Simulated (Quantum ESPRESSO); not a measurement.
## SnO2 (P4_2/mnm): cell and dielectric tensors by ph.x

Aim: the relaxed cell of SnO2 (P4_2/mnm) and its electronic and static dielectric tensors, which screen a charged defect from its periodic copies.

Program: Quantum ESPRESSO 7.5. Level of theory: Quantum ESPRESSO plane-wave DFT, PBEsol, GBRV 1.5 PBEsol potentials. Results are calculated unless marked as measured.

## (1) Starting point

It takes space group P4_2/mnm (No. 136, tetragonal). The conventional cell has a = 4.765 Å, b = 4.765 Å, c = 3.207 Å, α = 90.00°, β = 90.00°, γ = 90.00°. Nearest to Sn lie 6 O at 2.06 to 2.07 Å. Nearest to O lie 3 Sn at 2.06 to 2.07 Å. Farther neighbours and most contacts between anions are not listed.

## (2) Relaxing cell and atoms

Linear response needs a structure at rest, so cell and atoms are relaxed first, and a last SCF run takes the basis of the final cell.

pw.in

```
&CONTROL
  calculation = 'vc-relax'
  prefix = 'pwscf'
  outdir = './tmp'
  pseudo_dir = './pseudo'
  tprnfor = .true.
  tstress = .true.
  disk_io = 'low'
  nstep = 70
  forc_conv_thr = 0.00019
  etot_conv_thr = 0.0001
/
&SYSTEM
  ibrav = 0
  A = 4.764818
  nat = 6
  ntyp = 2
  ecutwfc = 40
  ecutrho = 324
  nbnd = 30
  occupations = 'fixed'
/
&ELECTRONS
  conv_thr = 6d-09
  electron_maxstep = 100
  mixing_beta = 0.5
/
&IONS
  ion_dynamics = 'bfgs'
/
&CELL
  press_conv_thr = 0.3
/
ATOMIC_SPECIES
Sn   118.7100 sn_pbesol_v1.4.uspp.F.UPF
O     15.9990 o_pbesol_v1.2.uspp.F.UPF
CELL_PARAMETERS alat
   1.0000000000    0.0000000000    0.0000000000
   0.0000000000    1.0000000000    0.0000000000
   0.0000000000    0.0000000000    0.6731631303
ATOMIC_POSITIONS alat
Sn     0.5000000000    0.5000000000    0.3365815651
Sn     0.0000000000    0.0000000000    0.0000000000
O      0.1940277000    0.8059723000    0.3365815651
O      0.8059723000    0.1940277000    0.3365815651
O      0.3059723000    0.3059723000    0.0000000000
O      0.6940277000    0.6940277000    0.0000000000
K_POINTS automatic
6 6 8 0 0 0
```

On the command line:

```sh
OMP_NUM_THREADS=1 mpirun -n 8 pw.x -nk 8 -in pw.in > pw.out
```

The program printed:

```text
[shortened: banners, details of potentials and solvers, and blank lines are left out]
     Message from routine setup:
     using ibrav=0 with symmetry is DISCOURAGED, use correct ibrav instead
     K-points division:     npool     =       8
     G-vector sticks info
     bravais-lattice index     =            0
     lattice parameter (alat)  =       9.0042  a.u.
     unit-cell volume          =     491.4234 (a.u.)^3
     number of atoms/cell      =            6
     number of atomic types    =            2
     number of electrons       =        52.00
     number of Kohn-Sham states=           30
     kinetic-energy cutoff     =      40.0000  Ry
     charge density cutoff     =     324.0000  Ry
     scf convergence threshold =      6.0E-09
     mixing beta               =       0.5000
     number of iterations used =            8  plain     mixing
     energy convergence thresh.=      1.0E-04
     force convergence thresh. =      1.9E-04
     press convergence thresh. =      3.0E-01
     Exchange-correlation= SLA  PW   PSX  PSC
                           (   1   4  10   8   0   0   0)
     nstep                     =           70
     crystal axes: (cart. coord. in units of alat)
               a(1) = (   1.000000   0.000000   0.000000 )
               a(2) = (   0.000000   1.000000   0.000000 )
               a(3) = (   0.000000   0.000000   0.673163 )
     PseudoPot. # 1 for Sn read from file:
     sn_pbesol_v1.4.uspp.F.UPF
     Pseudo is Ultrasoft + core correction, Zval = 14.0
[...]
PseudoPot. # 2 for O  read from file:
     o_pbesol_v1.2.uspp.F.UPF
     Pseudo is Ultrasoft + core correction, Zval =  6.0
[...]
atomic species   valence    mass     pseudopotential
     Sn               14.00   118.71000     Sn( 1.00)
     O                 6.00    15.99900     O ( 1.00)
     16 Sym. Ops., with inversion, found ( 8 have fractional translation)
     site n.     atom                  positions (alat units)
         1        Sn     tau(   1) = (   0.5000000   0.5000000   0.3365816  )
         2        Sn     tau(   2) = (   0.0000000   0.0000000   0.0000000  )
[...]
number of k points=    50
                       cart. coord. in units 2pi/alat
        k(    1) = (   0.0000000   0.0000000   0.0000000), wk =   0.0069444
        k(    2) = (   0.0000000   0.0000000   0.1856905), wk =   0.0138889
[...]
Dense  grid:    48463 G-vectors     FFT dimensions: (  54,  54,  36)
     Smooth grid:    16841 G-vectors     FFT dimensions: (  40,  40,  30)
     starting charge      49.9999, renormalised to      52.0000
     Self-consistent Calculation
     iteration #  1     ecut=    40.00 Ry     beta= 0.50
     total energy              =    -446.42444428 Ry
     estimated scf accuracy    <       1.58940707 Ry
     iteration #  2     ecut=    40.00 Ry     beta= 0.50
[...]
total energy              =    -446.90190832 Ry
     estimated scf accuracy    <          8.7E-09 Ry
     iteration # 10     ecut=    40.00 Ry     beta= 0.50
[...]
k = 0.0000 0.0000 0.0000 (  2081 PWs)   bands (ev):
   -11.8813 -11.1410 -10.8963 -10.8713 -10.8713 -10.7967 -10.7510 -10.6664
   -10.6355 -10.6355  -9.6305  -7.7812  -7.7812  -6.0338   0.9780   5.0850
[...]
k = 0.0000 0.0000 0.1857 (  2068 PWs)   bands (ev):
   -11.8104 -11.0585 -11.0092 -11.0092 -10.8688 -10.8089 -10.7450 -10.6669
   -10.6553 -10.6553  -9.5440  -7.5492  -7.5492  -6.1484   0.9682   5.0795
[...]
[... the bands of further k-points are left out ...]
     highest occupied, lowest unoccupied level (ev):     9.1727   10.1305
!    total energy              =    -446.90190833 Ry
     estimated scf accuracy    <          2.0E-09 Ry
[...]
convergence has been achieved in  10 iterations
     Forces acting on atoms (cartesian axes, Ry/au):
     atom    1 type  1   force =     0.00000000    0.00000000   -0.00000000
     atom    2 type  1   force =     0.00000000    0.00000000   -0.00000000
[...]
Total force =     0.002345     Total SCF correction =     0.000009
          total   stress  (Ry/bohr**3)                   (kbar)     P=       10.65
   0.00006525   0.00000000   0.00000000            9.60        0.00        0.00
   0.00000000   0.00006525   0.00000000            0.00        9.60        0.00
[...]
number of scf cycles    =   1
     number of bfgs steps    =   0
     enthalpy           new  =    -446.9019083261 Ry
     new trust radius        =       0.0095973650 bohr
[...]
new unit-cell volume =    494.09533 a.u.^3 (    73.21737 Ang^3 )
[...]
CELL_PARAMETERS (alat=  9.00420105)
   1.001631315   0.000000000   0.000000000
   0.000000000   1.001631315   0.000000000
[...]
ATOMIC_POSITIONS (alat)
Sn               0.5008156573        0.5008156573        0.3373101571
Sn               0.0000000000        0.0000000000       -0.0000000000
[...]
Self-consistent Calculation
[...]
k = 0.0000 0.0000 0.0000 (  2081 PWs)   bands (ev):
[...]
k = 0.0000 0.0000 0.1853 (  2068 PWs)   bands (ev):
[...]
[... the bands of further k-points are left out ...]
     highest occupied, lowest unoccupied level (ev):     9.0958    9.9985
!    total energy              =    -446.90200461 Ry
[...]
convergence has been achieved in   6 iterations
     Forces acting on atoms (cartesian axes, Ry/au):
[...]
Total force =     0.001488     Total SCF correction =     0.000004
          total   stress  (Ry/bohr**3)                   (kbar)     P=       -0.10
[...]
number of scf cycles    =   3
     number of bfgs steps    =   2
     enthalpy           old  =    -446.9019980211 Ry
     enthalpy           new  =    -446.9020046130 Ry
     CASE: enthalpy          _new < enthalpy          _old
     new trust radius        =       0.0016442218 bohr
[...]
new unit-cell volume =    494.00059 a.u.^3 (    73.20334 Ang^3 )
[...]
CELL_PARAMETERS (alat=  9.00420105)
[...]
ATOMIC_POSITIONS (alat)
[...]
Self-consistent Calculation
[...]
c_bands:  1 eigenvalues not converged
[...]
End of self-consistent calculation
          k = 0.0000 0.0000 0.0000 (  2097 PWs)   bands (ev):
   -11.9481 -11.2226 -10.9825 -10.9584 -10.9584 -10.8817 -10.8406 -10.7581
   -10.7258 -10.7258  -9.6776  -7.8392  -7.8392  -6.1314   0.9307   5.0329
[...]
k = 0.0000 0.0000 0.1853 (  2072 PWs)   bands (ev):
   -11.8778 -11.1415 -11.0933 -11.0933 -10.9556 -10.8936 -10.8348 -10.7586
   -10.7451 -10.7451  -9.5918  -7.6110  -7.6110  -6.2446   0.9200   5.0114
[...]
[... the bands of further k-points are left out ...]
     highest occupied, lowest unoccupied level (ev):     9.0940    9.9988
!    total energy              =    -446.90202622 Ry
[...]
The total energy is the sum of the following terms:
     one-electron contribution =    -134.39702512 Ry
     hartree contribution      =     107.17417215 Ry
     xc contribution           =    -114.47245847 Ry
     ewald contribution        =    -305.20671478 Ry
     convergence has been achieved in  12 iterations
     Forces acting on atoms (cartesian axes, Ry/au):
     atom    1 type  1   force =     0.00000000    0.00000000    0.00000000
     atom    2 type  1   force =     0.00000000    0.00000000    0.00000000
[...]
Total force =     0.000017     Total SCF correction =     0.000002
          total   stress  (Ry/bohr**3)                   (kbar)     P=       -0.13
  -0.00000141   0.00000000   0.00000000           -0.21        0.00        0.00
   0.00000000  -0.00000141   0.00000000            0.00       -0.21        0.00
[...]
JOB DONE.
```

Run time: 53 s. Hardware: 8 MPI ranks of Arm Neoverse V2, shared host; peak memory 0.76 GiB.

The volume goes from 72.82 to 73.20 Å³, a change of 0.5 %.

## (3) Response to a field and to displacements

After an SCF run on the relaxed cell, ph.x solves the response to a uniform field (electronic tensor, Born charges) and to each displacement at the zone centre; dynmat.x imposes the sum rule and adds the polar modes' share, which gives the static tensor.

pw.in

```
&CONTROL
  calculation = 'scf'
  prefix = 'pwscf'
  outdir = './tmp'
  pseudo_dir = './pseudo'
  tprnfor = .true.
  disk_io = 'low'
/
&SYSTEM
  ibrav = 0
  A = 4.77255492
  nat = 6
  ntyp = 2
  ecutwfc = 40
  ecutrho = 324
  nbnd = 30
  occupations = 'fixed'
/
&ELECTRONS
  conv_thr = 6d-09
  electron_maxstep = 100
  mixing_beta = 0.5
/
ATOMIC_SPECIES
Sn   118.7100 sn_pbesol_v1.4.uspp.F.UPF
O     15.9990 o_pbesol_v1.2.uspp.F.UPF
CELL_PARAMETERS alat
   0.9999999995    0.0000000000    0.0000000000
   0.0000000000    0.9999999995    0.0000000000
   0.0000000000    0.0000000000    0.6734076784
ATOMIC_POSITIONS alat
Sn     0.4999999998    0.4999999998    0.3367038392
Sn     0.0000000000    0.0000000000    0.0000000000
O      0.1936981563    0.8063018432    0.3367038392
O      0.8063018432    0.1936981563    0.3367038392
O      0.3063018435    0.3063018435    0.0000000000
O      0.6936981560    0.6936981560    0.0000000000
K_POINTS automatic
6 6 8 0 0 0
```

ph.in

```
dielectric tensors
&INPUTPH
  prefix = 'pwscf'
  outdir = './tmp'
  tr2_ph = 1d-15
  epsil = .true.
  trans = .true.
  fildyn = 'dyn'
  alpha_mix(1) = 0.5
/
0.0 0.0 0.0
```

dynmat.in

```
&INPUT
  fildyn = 'dyn'
  asr = 'crystal'
  lperm = .true.
/
```

On the command line:

```sh
OMP_NUM_THREADS=1 mpirun -n 8 pw.x -nk 8 -in pw.in > pw.out
OMP_NUM_THREADS=1 mpirun -n 8 ph.x -nk 8 -in ph.in > ph.out
OMP_NUM_THREADS=1 dynmat.x -in dynmat.in > dynmat.out
```

The program printed:

```text
[shortened: banners, details of potentials and solvers, and blank lines are left out]
[banner, memory and clock lines left out]
     ./tmp/pwscf.save/
     IMPORTANT: XC functional enforced from input :
     Exchange-correlation= PBESOL
                           (   1   4  10   8   0   0   0)
     Any further DFT definition will be discarded
     Please, verify this is what you really want
     G-vector sticks info
     Number and degeneracy of irreps per q-point
       N         xq(1)         xq(2)         xq(3)   N irreps
       1   0.000000000   0.000000000   0.000000000      13
        1   1   1   1   2   1   1   1   1   2   2   2   2
     Calculation of q =    0.0000000   0.0000000   0.0000000
     dielectric tensors
     bravais-lattice index     =            0
     lattice parameter (alat)  =       9.0188  a.u.
     unit-cell volume          =     494.0006 (a.u.)^3
     number of atoms/cell      =            6
     number of atomic types    =            2
     kinetic-energy cut-off    =      40.0000  Ry
     charge density cut-off    =     324.0000  Ry
     convergence threshold     =      1.0E-15
     beta                      =       0.5000
     number of iterations used =            4
     Exchange-correlation= PBESOL
                           (   1   4  10   8   0   0   0)
     crystal axes: (cart. coord. in units of alat)
               a(1) = (  1.0000  0.0000  0.0000 )
               a(2) = (  0.0000  1.0000  0.0000 )
               a(3) = (  0.0000  0.0000  0.6734 )
     Atoms inside the unit cell:
     site n.  atom      mass           positions (alat units)
        1  Sn    118.7100   tau(    1) = (    0.50000    0.50000    0.33670  )
        2  Sn    118.7100   tau(    2) = (    0.00000    0.00000    0.00000  )
        3  O      15.9990   tau(    3) = (    0.19370    0.80630    0.33670  )
        4  O      15.9990   tau(    4) = (    0.80630    0.19370    0.33670  )
        5  O      15.9990   tau(    5) = (    0.30630    0.30630    0.00000  )
        6  O      15.9990   tau(    6) = (    0.69370    0.69370    0.00000  )
     Computing dynamical matrix for
                    q = (   0.0000000   0.0000000   0.0000000 )
     17 Sym.Ops. (with q -> -q+G )
     G cutoff =  667.5517  (  48743 G-vectors)     FFT grid: ( 54, 54, 36)
     G cutoff =  329.6551  (  16953 G-vectors)  smooth grid: ( 40, 40, 30)
     number of k points=    50
                       cart. coord. in units 2pi/alat
        k(    1) = (   0.0000000   0.0000000   0.0000000), wk =   0.0069444
[... left out ...]
     PseudoPot. # 1 for Sn read from file:
     sn_pbesol_v1.4.uspp.F.UPF
     Pseudo is Ultrasoft + core correction, Zval = 14.0
[...]
PseudoPot. # 2 for O  read from file:
     o_pbesol_v1.2.uspp.F.UPF
     Pseudo is Ultrasoft + core correction, Zval =  6.0
[...]
Mode symmetry, D_4h(4/mmm) point group:
     Electric field:
     Dielectric constant
     Born effective charges as d Force / d E
     Atomic displacements:
     There are   13 irreducible representations
     Representation     1      1 modes -  To be done
     Representation     2      1 modes -  To be done
     Representation     3      1 modes -  To be done
[... left out ...]
      E*z (        0.00000        0.00000        4.49880 )
           atom    2  Sn    Mean Z*:        4.23586
      E*x (        4.10439        0.48160        0.00000 )
      E*y (        0.48160        4.10439        0.00000 )
      E*z (        0.00000        0.00000        4.49880 )
           atom    3  O     Mean Z*:       -2.11793
      E*x (       -2.05219        0.73935       -0.00000 )
      E*y (        0.73935       -2.05219        0.00000 )
      E*z (       -0.00000        0.00000       -2.24940 )
           atom    4  O     Mean Z*:       -2.11793
      E*x (       -2.05219        0.73935        0.00000 )
      E*y (        0.73935       -2.05219       -0.00000 )
      E*z (        0.00000        0.00000       -2.24940 )
           atom    5  O     Mean Z*:       -2.11793
      E*x (       -2.05219       -0.73935        0.00000 )
      E*y (       -0.73935       -2.05219        0.00000 )
      E*z (        0.00000        0.00000       -2.24940 )
           atom    6  O     Mean Z*:       -2.11793
      E*x (       -2.05219       -0.73935       -0.00000 )
      E*y (       -0.73935       -2.05219        0.00000 )
      E*z (        0.00000        0.00000       -2.24940 )
     Representation #   1 mode #   1
     Self-consistent Calculation
[... left out ...]
     Self-consistent Calculation
[... left out ...]
     Self-consistent Calculation
[... left out ...]
     Self-consistent Calculation
[... left out ...]
          Dielectric constant in cartesian axis
          (       4.577478093       0.000000000       0.000000000 )
          (       0.000000000       4.577478093       0.000000000 )
          (       0.000000000       0.000000000       4.835542355 )
[... left out ...]
     freq (    1) =       0.264247 [THz] =       8.814337 [cm-1]
     freq (    2) =       0.264247 [THz] =       8.814337 [cm-1]
     freq (    3) =       0.277797 [THz] =       9.266297 [cm-1]
     freq (    4) =       3.055097 [THz] =     101.907059 [cm-1]
     freq (    5) =       4.310579 [THz] =     143.785432 [cm-1]
     freq (    6) =       6.570494 [THz] =     219.168087 [cm-1]
     freq (    7) =       6.570494 [THz] =     219.168087 [cm-1]
     freq (    8) =       8.151408 [THz] =     271.901713 [cm-1]
     freq (    9) =       8.151408 [THz] =     271.901713 [cm-1]
     freq (   10) =      10.227596 [THz] =     341.155895 [cm-1]
     freq (   11) =      13.506711 [THz] =     450.535386 [cm-1]
     freq (   12) =      13.656779 [THz] =     455.541110 [cm-1]
     freq (   13) =      13.656779 [THz] =     455.541110 [cm-1]
     freq (   14) =      16.439410 [THz] =     548.359705 [cm-1]
     freq (   15) =      17.352825 [THz] =     578.827929 [cm-1]
     freq (   16) =      17.352825 [THz] =     578.827929 [cm-1]
     freq (   17) =      18.261659 [THz] =     609.143374 [cm-1]
     freq (   18) =      21.997584 [THz] =     733.760405 [cm-1]
[... left out ...]
     freq (   1-   2) =          8.8  [cm-1]   --> E_u  X_5' M_5'  I
     freq (   3-   3) =          9.3  [cm-1]   --> A_2u X_4' M_4'  I
     freq (   4-   4) =        101.9  [cm-1]   --> B_1g X_2  M_2   R
     freq (   5-   5) =        143.8  [cm-1]   --> B_1u X_2' M_2'
     freq (   6-   7) =        219.2  [cm-1]   --> E_u  X_5' M_5'  I
     freq (   8-   9) =        271.9  [cm-1]   --> E_u  X_5' M_5'  I
     freq (  10-  10) =        341.2  [cm-1]   --> A_2g X_4  M_4
     freq (  11-  11) =        450.5  [cm-1]   --> A_2u X_4' M_4'  I
     freq (  12-  13) =        455.5  [cm-1]   --> E_g  X_5  M_5   R
     freq (  14-  14) =        548.4  [cm-1]   --> B_1u X_2' M_2'
     freq (  15-  16) =        578.8  [cm-1]   --> E_u  X_5' M_5'  I
     freq (  17-  17) =        609.1  [cm-1]   --> A_1g X_1  M_1   R
     freq (  18-  18) =        733.8  [cm-1]   --> B_2g X_3  M_3   R
```

It took 13 min on 8 MPI ranks; peak memory 1 GiB.

dynmat.x ends with

```
# mode   [cm-1]    [THz]      IR
    1     -0.00   -0.0000    0.0000
    2     -0.00   -0.0000    0.0000
    3      0.00    0.0000    0.0000
    4    101.91    3.0551    0.0000
    5    143.79    4.3106    0.0000
    6    219.69    6.5862    9.8407
    7    219.69    6.5862    9.8407
    8    271.96    8.1530    2.3247
    9    271.96    8.1530    2.3247
   10    341.16   10.2276    0.0000
   11    450.91   13.5180   37.0525
   12    455.54   13.6568    0.0000
   13    455.54   13.6568    0.0000
   14    548.36   16.4394    0.0000
   15    578.98   17.3575   21.9182
   16    578.98   17.3575   21.9182
   17    609.14   18.2617    0.0000
   18    733.76   21.9976    0.0000

Electronic dielectric permittivity tensor (relative, adimensional)
         4.577478    0.000000    0.000000
         0.000000    4.577478    0.000000
         0.000000    0.000000    4.835542

 ... with zone-center polar mode contributions
        13.338732   -0.000000    0.000000
        -0.000000   13.338732    0.000000
         0.000000    0.000000   10.145081
```

Electronic dielectric tensor:

```
4.58 0.00 0.00
0.00 4.58 0.00
0.00 0.00 4.84
```

Static dielectric tensor:

```
13.34  0.00  0.00
 0.00 13.34  0.00
 0.00  0.00 10.15
```

Optical modes at the zone centre without the long-range field (cm⁻¹): 102, 144, 220, 220, 272, 272, 341, 451, 456, 456, 548, 579, 579, 609, 734.

## (4) Outcome

```yaml
electronic_dielectric_constant_mean: 4.66
static_dielectric_constant_mean: 12.27
lowest_optical_mode: 102 cm⁻¹
highest_optical_mode_without_the_long_range_field: 734 cm⁻¹
```

In words: The electrons alone screen by 4.66 on average and the ions raise this to 12.27, so the ions give 62 % of the static constant. The static tensor is anisotropic, from 10.15 to 13.34. All optical modes are real, so the cell is stable against zone-centre distortions; other wavevectors weren't tested. A semilocal functional tends to give too large an electronic constant, the mesh wasn't converged for it, and all is harmonic and at 0 K.

[Logs are printed without paths, hosts, clocks, repeated set-up lines and the standing remarks that a program may print on its own settings, such as how far it seeks lower states.]

[Hosts, paths, dates, database ids (printed as entryN), source tags and the programs' standing remarks are cut or masked in the printed files.]
